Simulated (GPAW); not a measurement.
**CdS (Hawleyite): what the settings do to the optical spectrum**

Aim: to see which settings the spectrum of CdS (Hawleyite) depends on, and what each costs.

Method: DFT, PBE, plane-wave PAW (GPAW data sets), scalar-relativistic, RPA, optical limit, in GPAW 26.7.0.

This is a report of a sequence of runs, with most program output left out.

### Step 1. Starting point

The structure is cubic, space group F-43m (No. 216). Conventional cell: a = 5.833 Å, b = 5.833 Å, c = 5.833 Å, α = 90.00°, β = 90.00°, γ = 90.00°. Nearest to Cd lie 4 S at 2.53 Å. Nearest to S lie 4 Cd at 2.53 Å. Farther neighbours and most contacts between anions are not listed.

As a file:

```
Cd S
1.0
     0.00000    2.91650    2.91650
     2.91650    0.00000    2.91650
     2.91650    2.91650    0.00000
Cd S
1 1
Cartesian
  0.0000 0.0000 0.0000
  4.3748 4.3748 4.3748
```

### Step 2. Dielectric function, RPA

Local fields let the induced charge screen the field inside the cell, which as a rule lowers ε, most along directions where the density is uneven.

File df.py:

```python
from gpaw.response.df import DielectricFunction

df = DielectricFunction('full.gpw', frequencies={'type': 'nonlinear', 'domega0': 0.03, 'omega2': 8},
                        ecut=50,
                        eta=0.15,
                        nbands=34,
                        txt='df.txt')
for direction in ['x']:
    df.get_dielectric_function(xc='RPA', direction=direction, filename=f'df_{direction}.csv')
```

The run is started by

```bash
> OMP_NUM_THREADS=1 python df.py
```

It took 6.5 s on 1 thread of Intel Xeon 6975P-C (Granite Rapids), shared host; peak memory 0.28 GiB.

Read-outs, printed or worked out from the files:

```
electronic dielectric constant ε∞, mean over x, y and z (by symmetry where fewer were run) : 5.934
main peak of Im epsilon, first axis                                                        : 5.999 eV
```

The Im ε, E ∥ x has structure finer than the step of the table below, so its rows give means over 0.5 eV, whole bins alone (the curve runs from 0 to 14.0 eV). Peaks (eV: height): 1.84: 2.40, 3.85: 5.17, 4.24: 5.26, 6.02: 6.60, 7.67: 5.51.

Values under the direct gap are tails of Lorentzian lines. The Im ε, E ∥ x by photon energy; means over each step:

```
photon energy (eV)  Im ε, E ∥ x
               0.5        0.116
               1.0        0.809
               1.5        0.897
               2.0         1.82
               2.5         1.76
               3.0         2.61
               3.5         3.16
               4.0         4.62
               4.5         4.42
               5.0         4.30
               5.5         5.20
               6.0         6.34
               6.5         5.00
               7.0         4.36
               7.5         5.11
               8.0         4.77
               8.5         4.13
               9.0         2.78
               9.5         2.17
              10.0         1.68
              10.5         1.54
              11.0         1.45
              11.5         1.47
              12.0         1.29
              12.5         1.19
              13.0         1.04
              13.5        0.868
```

### Step 3. Scissors of 0.4 eV

The gap is opened by hand; the transitions move up and the static response falls.

df.py, as its differences from that of step 2:

```diff
@@ -6,2 +6,3 @@
                         nbands=34,
+                        eshift=0.4,
                         txt='df.txt')
```

The run is started by

```bash
> OMP_NUM_THREADS=1 python df.py
```

The job ended after 6.5 s (1 thread; peak memory 0.28 GiB).

Read-outs, printed or worked out from the files:

| Property | Result |
| --- | --- |
| electronic dielectric constant ε∞, mean over x, y and z (by symmetry where fewer were run) | 5.497 |
| main peak of Im epsilon, first axis | 6.400 eV |

The Im ε has structure finer than the step of the table below, so its rows give means over 0.5 eV, whole bins alone (the curve runs from 0 to 14.0 eV). Peaks (eV: height): base run 1.84: 2.40, 3.85: 5.17, 4.24: 5.26, 6.02: 6.60, 7.67: 5.51; scissors of 0.4 eV 2.24: 2.40, 4.24: 5.17, 4.65: 5.28, 6.39: 6.62, 8.03: 5.53.

The runs together. The Im ε by photon energy; means over each step:

```
photon energy (eV)  base run  scissors of 0.4 eV
               0.5     0.116              0.0525
               1.0     0.809               0.185
               1.5     0.897               0.922
               2.0      1.82                1.19
               2.5      1.76                1.70
               3.0      2.61                1.94
               3.5      3.16                2.74
               4.0      4.62                3.55
               4.5      4.42                4.67
               5.0      4.30                4.10
               5.5      5.20                4.55
               6.0      6.34                5.53
               6.5      5.00                6.23
               7.0      4.36                4.68
               7.5      5.11                4.49
               8.0      4.77                5.19
               8.5      4.13                4.68
               9.0      2.78                3.88
               9.5      2.17                2.63
              10.0      1.68                2.06
              10.5      1.54                1.65
              11.0      1.45                1.53
              11.5      1.47                1.44
              12.0      1.29                1.50
              12.5      1.19                1.24
              13.0      1.04                1.20
              13.5     0.868               0.992
```

ε∞ goes from 5.93 to 5.50 and the main peak goes from 6.00 to 6.40 eV, at about the same cost.

### Step 4. Scissors of 0.8 eV

df.py, as its differences from that of step 3:

```diff
@@ -6,3 +6,3 @@
                         nbands=34,
-                        eshift=0.4,
+                        eshift=0.8,
                         txt='df.txt')
```

The run is started by

```bash
> OMP_NUM_THREADS=1 python df.py
```

Run time: 5.9 s. Hardware: 1 thread; peak memory 0.28 GiB.

Numbers from this step:

| Item | Value |
| --- | --- |
| electronic dielectric constant ε∞, mean over x, y and z (by symmetry where fewer were run) | 5.157 |
| main peak of Im epsilon, first axis | 6.799 eV |

The Im ε has structure finer than the step of the table below, so its rows give means over 0.25 eV, whole bins alone (the curve runs from 0 to 14.0 eV). Peaks (eV: height): base run 1.840: 2.40, 3.850: 5.17, 4.245: 5.26, 6.021: 6.60, 7.670: 5.51; scissors of 0.8 eV 2.624: 2.37, 4.654: 5.17, 5.077: 5.28, 6.820: 6.61, 8.454: 5.54.

The runs together. Table of Im ε by photon energy; means over each step:

```
photon energy (eV)  base run  scissors of 0.8 eV
              0.25    0.0439              0.0150
              0.50     0.107              0.0315
              0.75     0.255              0.0516
              1.00     0.863              0.0797
              1.25     0.982               0.127
              1.50     0.715               0.239
              1.75      1.81               0.704
              2.00      1.73                1.12
              2.25      1.57               0.694
              2.50      1.76                1.53
              2.75      2.19                1.91
              3.00      2.62                1.57
              3.25      2.89                1.74
              3.50      2.91                2.06
              3.75      4.37                2.56
              4.00      4.35                2.86
              4.25      4.95                2.93
              4.50      4.47                3.98
              4.75      3.61                4.55
              5.00      4.37                4.83
              5.25      4.80                4.62
              5.50      5.05                3.73
              5.75      6.18                4.17
              6.00      6.48                4.85
              6.25      5.88                4.86
              6.50      4.92                6.05
              6.75      4.28                6.50
              7.00      4.36                6.07
              7.25      4.69                5.11
              7.50      5.13                4.43
              7.75      5.24                4.26
              8.00      4.72                4.67
              8.25      4.56                5.01
              8.50      4.19                5.37
              8.75      3.38                4.81
              9.00      2.71                4.62
              9.25      2.46                4.34
              9.50      2.20                3.60
              9.75      1.84                2.82
             10.00      1.67                2.53
             10.25      1.61                2.28
             10.50      1.55                1.92
             10.75      1.48                1.70
             11.00      1.49                1.64
             11.25      1.36                1.58
             11.50      1.49                1.50
             11.75      1.48                1.52
             12.00      1.28                1.38
             12.25      1.16                1.47
             12.50      1.21                1.53
             12.75      1.16                1.33
             13.00      1.04                1.18
             13.25     0.907                1.21
             13.50     0.851                1.19
             13.75     0.902                1.09
```

ε∞ goes from 5.93 to 5.16 and the main peak goes from 6.00 to 6.80 eV, at about the same cost.

### Step 5. Scissors of 1.2 eV

df.py, as its differences from that of step 4:

```diff
@@ -6,3 +6,3 @@
                         nbands=34,
-                        eshift=0.8,
+                        eshift=1.2,
                         txt='df.txt')
```

The run is started by

```bash
> OMP_NUM_THREADS=1 python df.py
```

It took 7.3 s on 1 thread; peak memory 0.28 GiB.

Read-outs, printed or worked out from the files:

| Property | Result |
| --- | --- |
| electronic dielectric constant ε∞, mean over x, y and z (by symmetry where fewer were run) | 4.878 |
| main peak of Im epsilon, first axis | 7.201 eV |

The Im ε has structure finer than the step of the table below, so its rows give means over 0.5 eV, whole bins alone (the curve runs from 0 to 14.0 eV). Peaks (eV: height): base run 1.84: 2.40, 3.85: 5.17, 4.24: 5.26, 6.02: 6.60, 7.67: 5.51; scissors of 1.2 eV 3.06: 2.38, 5.03: 5.13, 5.47: 5.29, 7.21: 6.63, 8.83: 5.55.

The runs together. Im ε against photon energy; means over each step:

```
photon energy (eV)  base run  scissors of 1.2 eV
               0.5     0.116              0.0220
               1.0     0.809              0.0509
               1.5     0.897               0.107
               2.0      1.82               0.428
               2.5      1.76               0.932
               3.0      2.61                1.69
               3.5      3.16                1.65
               4.0      4.62                2.26
               4.5      4.42                2.90
               5.0      4.30                4.21
               5.5      5.20                4.71
               6.0      6.34                3.95
               6.5      5.00                4.82
               7.0      4.36                6.23
               7.5      5.11                5.68
               8.0      4.77                4.36
               8.5      4.13                4.81
               9.0      2.78                5.14
               9.5      2.17                4.53
              10.0      1.68                3.30
              10.5      1.54                2.44
              11.0      1.45                1.85
              11.5      1.47                1.62
              12.0      1.29                1.52
              12.5      1.19                1.43
              13.0      1.04                1.45
              13.5     0.868                1.20
```

ε∞ goes from 5.93 to 4.88 and the main peak goes from 6.00 to 7.20 eV, at about the same cost.

### Step 6. Scissors of 1.6 eV

df.py, as its differences from that of step 5:

```diff
@@ -6,3 +6,3 @@
                         nbands=34,
-                        eshift=1.2,
+                        eshift=1.6,
                         txt='df.txt')
```

The run is started by

```bash
> OMP_NUM_THREADS=1 python df.py
```

Wall time 7.8 s (1 thread); peak memory 0.28 GiB.

Numbers from this step:

- electronic dielectric constant ε∞, mean over x, y and z (by symmetry where fewer were run): 4.643
- main peak of Im epsilon, first axis: 7.601 eV

The Im ε has structure finer than the step of the table below, so its rows give means over 0.25 eV, whole bins alone (the curve runs from 0 to 14.0 eV). Peaks (eV: height): base run 1.840: 2.40, 3.850: 5.17, 4.245: 5.26, 6.021: 6.60, 7.670: 5.51; scissors of 1.6 eV 3.426: 2.39, 5.466: 5.16, 5.867: 5.29, 7.612: 6.63, 9.218: 5.55.

The runs together. Im ε against photon energy; means over each step:

```
photon energy (eV)  base run  scissors of 1.6 eV
              0.25    0.0439             0.00791
              0.50     0.107              0.0162
              0.75     0.255              0.0252
              1.00     0.863              0.0356
              1.25     0.982              0.0481
              1.50     0.715              0.0646
              1.75      1.81              0.0883
              2.00      1.73               0.128
              2.25      1.57               0.218
              2.50      1.76               0.559
              2.75      2.19                1.19
              3.00      2.62               0.712
              3.25      2.89                1.25
              3.50      2.91                2.05
              3.75      4.37                1.58
              4.00      4.35                1.71
              4.25      4.95                1.94
              4.50      4.47                2.49
              4.75      3.61                2.83
              5.00      4.37                2.98
              5.25      4.80                3.57
              5.50      5.05                4.74
              5.75      6.18                4.61
              6.00      6.48                4.78
              6.25      5.88                3.94
              6.50      4.92                3.98
              6.75      4.28                4.83
              7.00      4.36                4.75
              7.25      4.69                5.86
              7.50      5.13                6.47
              7.75      5.24                6.24
              8.00      4.72                5.31
              8.25      4.56                4.58
              8.50      4.19                4.19
              8.75      3.38                4.64
              9.00      2.71                4.91
              9.25      2.46                5.42
              9.50      2.20                4.93
              9.75      1.84                4.66
             10.00      1.67                4.46
             10.25      1.61                3.81
             10.50      1.55                2.96
             10.75      1.48                2.61
             11.00      1.49                2.35
             11.25      1.36                2.02
             11.50      1.49                1.74
             11.75      1.48                1.67
             12.00      1.28                1.60
             12.25      1.16                1.53
             12.50      1.21                1.53
             12.75      1.16                1.42
             13.00      1.04                1.45
             13.25     0.907                1.55
             13.50     0.851                1.39
             13.75     0.902                1.21
```

ε∞ goes from 5.93 to 4.64 and the main peak goes from 6.00 to 7.60 eV, at about the same cost.

### Step 7. Scissors of 2 eV

A scissors shift moves all empty bands up rigidly, as a cheap stand-in for the quasiparticle correction.

df.py, as its differences from that of step 6:

```diff
@@ -6,3 +6,3 @@
                         nbands=34,
-                        eshift=1.6,
+                        eshift=2.0,
                         txt='df.txt')
```

The run is started by

```bash
> OMP_NUM_THREADS=1 python df.py
```

Run time: 7 s. Hardware: 1 thread; peak memory 0.28 GiB.

This step gave:

```
electronic dielectric constant ε∞, mean over x, y and z (by symmetry where fewer were run) : 4.441
main peak of Im epsilon, first axis                                                        : 7.998 eV
```

The Im ε has structure finer than the step of the table below, so its rows give means over 0.5 eV, whole bins alone (the curve runs from 0 to 14.0 eV). Peaks (eV: height): base run 1.84: 2.40, 3.85: 5.17, 4.24: 5.26, 6.02: 6.60, 7.67: 5.51; scissors of 2 eV 3.85: 2.39, 5.87: 5.15, 6.28: 5.29, 8.03: 6.61, 9.62: 5.55.

The runs together. Im ε against photon energy; means over each step:

```
photon energy (eV)  base run  scissors of 2 eV
               0.5     0.116            0.0126
               1.0     0.809            0.0270
               1.5     0.897            0.0463
               2.0      1.82            0.0787
               2.5      1.76             0.168
               3.0      2.61             0.845
               3.5      3.16             0.933
               4.0      4.62              1.84
               4.5      4.42              1.78
               5.0      4.30              2.63
               5.5      5.20              3.20
               6.0      6.34              4.65
               6.5      5.00              4.45
               7.0      4.36              4.34
               7.5      5.11              5.24
               8.0      4.77              6.38
               8.5      4.13              5.03
               9.0      2.78              4.40
               9.5      2.17              5.15
              10.0      1.68              4.84
              10.5      1.54              4.21
              11.0      1.45              2.84
              11.5      1.47              2.22
              12.0      1.29              1.72
              12.5      1.19              1.58
              13.0      1.04              1.49
              13.5     0.868              1.50
```

ε∞ goes from 5.93 to 4.44 and the main peak goes from 6.00 to 8.00 eV, at about the same cost.

### Step 8. Cost and result

Times are for 1 thread of Intel Xeon 6975P-C (Granite Rapids), shared host. The runs compared:

```
no.                       run  electronic dielectric constant ε∞, mean over x, y and z (by symmetry where fewer were run)  main peak of Im epsilon, first axis (eV)   time  memory (GiB)
  1  dielectric function, RPA                                                                                       5.934                                     5.999  6.5 s          0.28
  2        scissors of 0.4 eV                                                                                       5.497                                     6.400  6.5 s          0.28
  3        scissors of 0.8 eV                                                                                       5.157                                     6.799  5.9 s          0.28
  4        scissors of 1.2 eV                                                                                       4.878                                     7.201  7.3 s          0.28
  5        scissors of 1.6 eV                                                                                       4.643                                     7.601  7.8 s          0.28
  6          scissors of 2 eV                                                                                       4.441                                     7.998    7 s          0.28
```

### Step 9. What came out

```json
{
  "electronic dielectric constant ε∞, mean over x, y and z (by symmetry where fewer were run) (RPA)": "5.93",
  "main peak of Im epsilon, first axis": "6.00 eV"
}
```

In words: ε∞ moves most in “scissors of 2 eV” (-25 %), “scissors of 1.6 eV” (-22 %) and “scissors of 1.2 eV” (-18 %). Local fields change the static value along x from 6.55 to 5.93 (-9 %). Across the runs of step 8 the electronic dielectric constant ε∞, mean over x, y and z (by symmetry where fewer were run) runs from 4.44 (scissors of 2 eV) to 5.93 (dielectric function, RPA). Excitons and phonon-assisted transitions are missing; PBE gaps are as a rule too small, which pulls the onset down and ε∞ up. The sum runs over mesh points, so small or evenly spaced maxima can still be ripples of the mesh. In this version of GPAW the matrix elements of the optical limit are incomplete, which can lower ε − 1 by up to a tenth where first-row anions or d states rule, and shift it by more in d metals.

[Machine, clock and banner lines and Python warnings are left out of the logs.]

[Logs are printed without paths, hosts, clocks, repeated set-up lines and the standing remarks that a program may print on its own settings, such as how far it seeks lower states.]

[Hosts, paths, dates, database ids (printed as entryN), source tags and the programs' standing remarks are cut or masked in the printed files.]
